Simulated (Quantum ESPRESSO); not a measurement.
# Ag (Silver): vibrational entropy S against temperature, fitted and tested on a withheld row

System: Ag (Silver), 1 Ag in the cell, space group Fm-3m. Cell as run: a = 2.867, b = 2.867, c = 2.867 Å, angles 60.0, 60.0, 60.0°, 1 atoms. From the study “Ag (Silver): electron-phonon coupling”.

Method: DFT PBEsol, scalar-relativistic, plane waves, PseudoDojo norm-conserving pseudopotentials (Quantum ESPRESSO 7.5). Settings shared by all rows: cutoff 82 Ry, 16×16×16 k-mesh, Marzari-Vanderbilt occupations, smearing width 0.02 Ry, 4×4×4 q-mesh, acoustic sum rule “crystal”, DOS mesh 19×19×19. These are harmonic frequencies at zero temperature: anharmonic shifts and linewidths and thermal expansion are left out.

Harmonic thermodynamic functions per atom, summed over the density of states scaled to three modes an atom; melting is ignored.

Computed values, one withheld:

```csv
temperature (K),vibrational entropy S (J/mol-atom/K)
0,0.00
50,6.08
100,17.30
200,32.58
300,42.29
400,49.32
500,54.82
600,?
700,63.16
800,66.47
900,69.40
1000,72.02
```

**Question.** Fit the rows given and predict the vibrational entropy S at temperature = 600 K.

**Law.** At high temperature the harmonic entropy is S = 3R [ln(T/θ₀) + 1] + b/T², with kθ₀ the geometric mean of ħω, so S − 3R ln T is a straight line in 1/T² (3R = 24.943 J/(mol K), T in K). Only rows from 300 K up are used. In symbols, S − 3R ln T = c0 + c1 (10⁴/T²), with vibrational entropy S in J/mol-atom/K.

**Fit.** Least squares on 7 rows: the means are 0.0388556 for 10⁴/T² and -100.196 for S − 3R ln T; the sums about the means are Sxx = 0.00819644 and Sxy = 0.0242789. So c1 = Sxy/Sxx = 2.9621 and c0 = -100.196 − c1 × 0.0388556 = -100.311.

```csv
temperature (K),10⁴/T²,S − 3R ln T,computed,fit,computed − fit
300,0.11111,-99.9817,42.29,42.290,0.000
400,0.0625,-100.1275,49.32,49.322,-0.002
500,0.04,-100.1935,54.82,54.821,-0.001
700,0.020408,-100.2462,63.16,63.156,0.004
800,0.015625,-100.2669,66.47,66.472,-0.002
900,0.012346,-100.2749,69.40,69.400,0.000
1000,0.01,-100.2829,72.02,72.022,-0.002
```

The intercept is 3R (1 − ln θ₀), so θ₀ = exp(1 − c0/3R) = 152 K, or 105 cm⁻¹.

**Prediction.** At temperature = 600 K, 10⁴/T² = 0.027778, the fit gives S − 3R ln T = -100.2287, so the law predicts 59.332 J/mol-atom/K. The computed value is 59.34 J/mol-atom/K, 0.008 above the prediction (under 0.1 % of it). The row lies between fitted rows, so this is an interpolation.

Measured cost of this study's runs, whether or not they are used above (PBEsol, Ag, 1 atom, k-mesh 16×16×16, cutoff 82 Ry, q-mesh 4×4×4), on shared hosts:

| program | run | hardware | wall time |
| --- | --- | --- | --- |
| Quantum ESPRESSO's ph.x | phonons by linear response | 4 MPI ranks of Arm Neoverse V1 | 54 min |
| Quantum ESPRESSO's matdyn.x | phonon density of states, Eliashberg function | 1 thread of Arm Neoverse V1 | 25 s |

Each time is that of one step. Some steps read the files of earlier runs, which need not all be listed here.

[Host names and launcher messages were left out of these logs when they were recorded.]

[Logs are printed without paths, hosts, clocks, repeated set-up lines and the standing remarks that a program may print on its own settings, such as how far it seeks lower states.]

[Hosts, paths, dates, database ids (printed as entryN), source tags and the programs' standing remarks are cut or masked in the printed files.]
